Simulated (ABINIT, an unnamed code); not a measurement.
**CsBr (Pm-3m): from Born charge to LO-TO splitting**

Wanted: the LO mode of CsBr (Pm-3m) from the TO mode and the field response.

Method: DFT LDA, scalar-relativistic, plane waves, PseudoDojo norm-conserving pseudopotentials, in ABINIT 10.8.3.

The database entry behind the starting cell differs from later determinations by our own check (0.1 to 0.3 % short, probably kX units), so it need not match the best structure at ambient conditions.

## (1) The relaxed structure

Symmetry: Pm-3m, No. 221, cubic system. The conventional cell has a = 4.138 Å, b = 4.138 Å, c = 4.138 Å, α = 90.00°, β = 90.00°, γ = 90.00°. Nearest to Cs lie 8 Br at 3.58 Å. Nearest to Br lie 8 Cs at 3.58 Å. Farther neighbours and most contacts between anions are not listed.

This is the cell after its relaxation at this level of theory, not the database cell from which that began.

## (2) What the response run gave

A linear-response run on the relaxed cell, with the response to an electric field; only its zone-centre results are used. Cutoff 18 Ha, k mesh 6×6×6 with shifts.

Numbers of over 12 decimals in the logs are rounded to 6 here.

Output:

```text
[banners, grids, parts of the stress and lines that vanish by symmetry left out]
- input  file    -> dfpt_gamma.abi
- output file    -> dfpt_gamma.abo
- root for input  files -> dfpt_gammai
[...]
DATASET    1 : space group Pm -3 m (#221); Bravais cP (primitive cubic)
[...]
nfft =       27000          nkpt =         108
[...]
DATASET    2 : space group Pm -3 m (#221); Bravais cP (primitive cubic)
[...]
nfft =       27000          nkpt =         108
[...]
DATASET    3 : space group Pm -3 m (#221); Bravais cP (primitive cubic)
[...]
mpw =        1761          nfft =       27000          nkpt =         108
[...]
== DATASET  1 ==================================================================
[...]
cutoff_energies: {ecut:  18.0, pawecutdg:  -1.0, }
[...]
- 35.00000   7.00000  180309                  znucl, zion, pspdat
[...]
Perturbation : derivative vs k along direction   1
[...]
-ETOT  1  -11.426680966941     -1.143E+01 3.065E-02 0.000E+00
 ETOT  2  -11.433967913746     -7.287E-03 2.405E-04 0.000E+00
 ETOT  3  -11.434101873574     -1.340E-04 5.709E-06 0.000E+00
 ETOT  4  -11.434105724693     -3.851E-06 2.364E-07 0.000E+00
 ETOT  5  -11.434105850196     -1.255E-07 7.786E-09 0.000E+00
[...]
At SCF step   14   max residual=  9.97E-21 < tolwfr=  1.00E-20 =>converged.
[...]
Perturbation : derivative vs k along direction   2
[...]
-ETOT  1  -11.426657459975     -1.143E+01 1.916E-02 0.000E+00
[...]
At SCF step   14   max residual=  9.97E-21 < tolwfr=  1.00E-20 =>converged.
[...]
Perturbation : derivative vs k along direction   3
[...]
-ETOT  1  -11.426680974691     -1.143E+01 3.065E-02 0.000E+00
[...]
At SCF step   14   max residual=  9.97E-21 < tolwfr=  1.00E-20 =>converged.
[...]
1        1       1.2118638508   -0.0000000000
     1        2       0.0000000000    0.0000000000
     1        3       0.0000000000    0.0000000000
     2        1       0.0000000000    0.0000000000
     2        2       1.2118638507   -0.0000000000
     2        3       0.0000000000    0.0000000000
     3        1       0.0000000000    0.0000000000
     3        2       0.0000000000    0.0000000000
     3        3       1.2118638507   -0.0000000000
[...]
== DATASET  2 ==================================================================
[...]
cutoff_energies: {ecut:  18.0, pawecutdg:  -1.0, }
[...]
Perturbation : displacement of atom   1   along direction   1
[...]
1    4   1    4         3.3818669289        -0.0000000000
   1    4   2    4        -0.0000000000        -0.0000000000
   1    4   3    4        -0.0000000000        -0.0000000000
   2    4   1    4        -0.0000000000        -0.0000000000
   2    4   2    4         3.3818669289        -0.0000000000
   2    4   3    4        -0.0000000000        -0.0000000000
   3    4   1    4        -0.0000000000        -0.0000000000
   3    4   2    4        -0.0000000000        -0.0000000000
   3    4   3    4         3.3818669289        -0.0000000000
  Effective charges, in cartesian coordinates,
[...]
1    1   1    4         1.3307179799         0.0000000000
   2    1   1    4         0.0000000000         0.0000000000
   3    1   1    4         0.0000000000         0.0000000000
   1    2   1    4        -1.3308969530         0.0000000000
   2    2   1    4         0.0000000000         0.0000000000
[...]
Effective charges, in cartesian coordinates,
[...]
2    4   1    2         0.0000000000         0.0000000000
   3    4   1    2         0.0000000000         0.0000000000
   1    4   2    2         0.0000000000         0.0000000000
   2    4   2    2        -1.3308970078         0.0000000000
   3    4   2    2         0.0000000000         0.0000000000
   1    4   3    2         0.0000000000         0.0000000000
   2    4   3    2         0.0000000000         0.0000000000
   3    4   3    2        -1.3308970078         0.0000000000
  Phonon wavevector (reduced coordinates) :  0.00000  0.00000  0.00000
 Phonon energies in Hartree :
[...]
Phonon frequencies in cm-1    :
-  1.357944E-01  1.357948E-01  1.357957E-01  8.118627E+01  8.118627E+01
-  8.118627E+01
  Phonon at Gamma, with non-analyticity in the
[...]
Phonon energies in Hartree :
[...]
Phonon frequencies in cm-1    :
-  1.357944E-01  1.357948E-01  1.358444E-01  8.118627E+01  8.118627E+01
-  1.178110E+02
  Phonon at Gamma, with non-analyticity in the
[...]
Phonon energies in Hartree :
[...]
Phonon frequencies in cm-1    :
-  1.357944E-01  1.357957E-01  1.358434E-01  8.118627E+01  8.118627E+01
-  1.178110E+02
  Phonon at Gamma, with non-analyticity in the
[...]
Phonon energies in Hartree :
[...]
Phonon frequencies in cm-1    :
-  1.357948E-01  1.357957E-01  1.358431E-01  8.118627E+01  8.118627E+01
-  1.178110E+02
[...]
== DATASET  3 ==================================================================
[...]
cutoff_energies: {ecut:  18.0, pawecutdg:  -1.0, }
[...]
1          1       -0.000000000       -0.000000000       -0.000000000
[...]
1          2       -0.000000000       -0.000000000       -0.000000000
[...]
1          3       -0.000000000       -0.000000000       -0.000000000
[...]
2          1       -0.000000000       -0.000000000       -0.000000000
[...]
2          2       -0.000000000       -0.000000000       -0.000000000
[...]
2          3       -0.000000000       -0.000000000       -0.000000000
[...]
strten2     0.0000000000E+00  0.0000000000E+00  0.0000000000E+00
           strten3     0.0000000000E+00  0.0000000000E+00  0.0000000000E+00
================================================================================
```

| quantity | value |
| --- | --- |
| cell volume Ω (Å³) | 70.855 |
| mass of Cs (u) | 132.905 |
| mass of Br (u) | 79.904 |
| Born charge of Cs, raw (e) | 1.331 |
| Born charge of Br, raw (e) | -1.331 |
| ε∞ | 3.382 |
| ω(TO) after the sum rule (cm⁻¹) | 81.2 |

## (3) The calculation

The charges must sum to zero over the cell; taking off their mean, 0.000 e, leaves Z* = 1.331 e on Cs. In the polar mode Cs moves against Br, so the reduced mass is μ = 132.91 × 79.90 / 212.81 = 49.902 u.

A longitudinal wave builds up a field that adds to the restoring force: ω(LO)² = ω(TO)² + 4π Z*² / (μ Ω ε∞), in Hartree atomic units. With μ = 90966 electron masses and Ω = 478.15 bohr³ the second term is 1.5130e-07 Ha², or 7288 cm⁻² (1 Ha = 219474.6 cm⁻¹).

So ω(LO) = √(6592 + 7288) = 117.8 cm⁻¹, and by the Lyddane-Sachs-Teller relation ε₀ = ε∞ (ω(LO)/ω(TO))² = 7.12.

## (4) Check against the program

The analysis program adds the same non-analytic term to the full matrix.

Output:

```text
[banners, grids, parts of the stress and lines that vanish by symmetry left out]
-outvars_anaddb: echo values of input variables ----------------------

 Flags :
[...]
Dielectric Tensor and Effective Charges
[...]
Effective charge tensors after
[...]
1          1       -0.000000000       -0.000000000       -0.000000000
[...]
1          2       -0.000000000       -0.000000000       -0.000000000
[...]
1          3       -0.000000000       -0.000000000       -0.000000000
[...]
2          1       -0.000000000       -0.000000000       -0.000000000
[...]
2          2       -0.000000000       -0.000000000       -0.000000000
[...]
2          3       -0.000000000       -0.000000000       -0.000000000
[...]
Phonon wavevector (reduced coordinates) :  0.00000  0.00000  0.00000
 Phonon energies in Hartree :
[...]
Phonon energies in meV     :
-  0.000000E+00  0.000000E+00  0.000000E+00  1.006579E+01  1.006579E+01
-  1.006579E+01
 Phonon frequencies in cm-1    :
-  0.000000E+00  0.000000E+00  0.000000E+00  8.118609E+01  8.118609E+01
-  8.118609E+01
 Phonon frequencies in Thz     :
-  0.000000E+00  0.000000E+00  0.000000E+00  2.433898E+00  2.433898E+00
-  2.433898E+00
 Phonon energies in Kelvin  :
-  0.000000E+00  0.000000E+00  0.000000E+00  1.168087E+02  1.168087E+02
-  1.168087E+02
[...]
-  1  0.00000000E+00  0.00000000E+00  1.60555247E-03
-     0.00000000E+00  0.00000000E+00  0.00000000E+00
-  2  0.00000000E+00  0.00000000E+00  1.60555259E-03
-     0.00000000E+00  0.00000000E+00  0.00000000E+00
[...]
-  1  0.00000000E+00  1.60555247E-03  0.00000000E+00
-     0.00000000E+00  0.00000000E+00  0.00000000E+00
-  2  0.00000000E+00  1.60555259E-03  0.00000000E+00
-     0.00000000E+00  0.00000000E+00  0.00000000E+00
[...]
-  1  1.60555247E-03  0.00000000E+00  0.00000000E+00
-     0.00000000E+00  0.00000000E+00  0.00000000E+00
-  2  1.60555259E-03  0.00000000E+00  0.00000000E+00
-     0.00000000E+00  0.00000000E+00  0.00000000E+00
[...]
-  1  0.00000000E+00  0.00000000E+00  1.24490851E-03
-     0.00000000E+00  0.00000000E+00  0.00000000E+00
-  2  0.00000000E+00  0.00000000E+00 -2.07067340E-03
-     0.00000000E+00  0.00000000E+00  0.00000000E+00
[...]
-  1  0.00000000E+00  1.24490851E-03  0.00000000E+00
-     0.00000000E+00  0.00000000E+00  0.00000000E+00
-  2  0.00000000E+00 -2.07067340E-03  0.00000000E+00
-     0.00000000E+00  0.00000000E+00  0.00000000E+00
[...]
-  1  1.24490851E-03  0.00000000E+00  0.00000000E+00
-     0.00000000E+00  0.00000000E+00  0.00000000E+00
-  2 -2.07067340E-03  0.00000000E+00  0.00000000E+00
[...]
-  1.460656E+01
 Phonon frequencies in cm-1    :
-  0.000000E+00  0.000000E+00  0.000000E+00  8.118609E+01  8.118609E+01
-  1.178098E+02
 Phonon frequencies in Thz     :
-  0.000000E+00  0.000000E+00  0.000000E+00  2.433898E+00  2.433898E+00
-  3.531850E+00
 Phonon energies in Kelvin  :
-  0.000000E+00  0.000000E+00  0.000000E+00  1.168087E+02  1.168087E+02
-  1.695021E+02
[...]
-  1  0.00000000E+00  0.00000000E+00  1.60555247E-03
[...]
-  2  0.00000000E+00  0.00000000E+00  1.60555259E-03
[...]
Phonon at Gamma, with non-analyticity in the
[...]
Phonon energies in Hartree :
[...]
Phonon energies in meV     :
-  0.000000E+00  0.000000E+00  0.000000E+00  1.006579E+01  1.006579E+01
-  1.460656E+01
 Phonon frequencies in cm-1    :
-  0.000000E+00  0.000000E+00  0.000000E+00  8.118609E+01  8.118609E+01
-  1.178098E+02
 Phonon frequencies in Thz     :
-  0.000000E+00  0.000000E+00  0.000000E+00  2.433898E+00  2.433898E+00
-  3.531850E+00
 Phonon energies in Kelvin  :
-  0.000000E+00  0.000000E+00  0.000000E+00  1.168087E+02  1.168087E+02
-  1.695021E+02
[...]
Phonon at Gamma, with non-analyticity in the
[...]
Phonon energies in Hartree :
[...]
Phonon energies in meV     :
-  0.000000E+00  0.000000E+00  0.000000E+00  1.006579E+01  1.006579E+01
-  1.460656E+01
 Phonon frequencies in cm-1    :
-  0.000000E+00  0.000000E+00  0.000000E+00  8.118609E+01  8.118609E+01
-  1.178098E+02
 Phonon frequencies in Thz     :
-  0.000000E+00  0.000000E+00  0.000000E+00  2.433898E+00  2.433898E+00
-  3.531850E+00
 Phonon energies in Kelvin  :
-  0.000000E+00  0.000000E+00  0.000000E+00  1.168087E+02  1.168087E+02
-  1.695021E+02
[...]
-  1  0.00000000E+00 -1.60555247E-03  0.00000000E+00
[...]
-  2  0.00000000E+00 -1.60555258E-03  0.00000000E+00
[...]
-  1  1.60555247E-03  0.00000000E+00  0.00000000E+00
[...]
-  2  1.60555258E-03  0.00000000E+00  0.00000000E+00
[...]
-  1  1.29545549E-04  8.08332063E-04 -9.37877613E-04
[...]
-  2 -2.15474889E-04 -1.34450981E-03  1.55998470E-03
[...]
-  1  1.00817463E-03 -6.16277050E-04 -3.91897577E-04
[...]
-  2 -1.67691069E-03  1.02506207E-03  6.51848615E-04
[...]
-         0.000000000       0.000000000       0.000000000
-         0.000000000       0.000000000       0.000000000
[...]
-         0.000000000       0.000000000       0.000000000
-         0.000000000       0.000000000       0.000000000
-         0.000000000       0.000000000       0.000000000
[...]
-         0.000000000       0.000000000       0.000000000
-         0.000000000       0.000000000       0.000000000
-         0.000000000       0.000000000       0.000000000
[...]
Direction                     Dielectric constant
[...]
0.00000   0.00000   1.00000      7.12125177
   1.00000   1.00000   1.00000      7.12125177
-
```

| quantity | by hand | program |
| --- | --- | --- |
| ω(LO) (cm⁻¹) | 117.8 | 117.8 |
| ε₀ | 7.12 | 7.12 |

## (5) Results

```
TO mode                    : 81.19 cm⁻¹
LO mode                    : 117.8 cm⁻¹
static dielectric constant : 7.121
```

The LO mode of CsBr (Pm-3m) lies at 118 cm⁻¹, 37 cm⁻¹ above the TO mode; the formula meets the program within 0.1 cm⁻¹, as it must for a cubic crystal with one polar mode. ω(LO)² − ω(TO)² goes with Z*²/ε∞: an error of 5 % in ε∞ would move the LO mode by 1.5 cm⁻¹, and semilocal functionals tend to overestimate ε∞. These are harmonic values at zero temperature, at the volume of this functional, for the structure held cubic; stability elsewhere in the zone is no part of this calculation.

Wall times in the study that this comes from, which may hold more runs than are used here (ABINIT, LDA, CsBr, 2 atoms, k-mesh 6×6×6, cutoff 18 Ha), on shared hosts:

| run | hardware | wall time |
| --- | --- | --- |
| single point | 2 MPI ranks of Arm Neoverse N1 | 7.9 s |
| zone-centre linear response | 2 MPI ranks of Arm Neoverse N1 | 5.7 min |
| zone-centre analysis | 1 thread of Arm Neoverse N1 | 1.3 s |

Each time is that of one step. Some steps read the files of earlier runs, which need not all be listed here.

[Host names and launcher messages were left out of these logs when they were recorded.]

[Logs are printed without paths, hosts, clocks, repeated set-up lines and the standing remarks that a program may print on its own settings, such as how far it seeks lower states.]

[Hosts, paths, dates, database ids (printed as entryN), source tags and the programs' standing remarks are cut or masked in the printed files.]
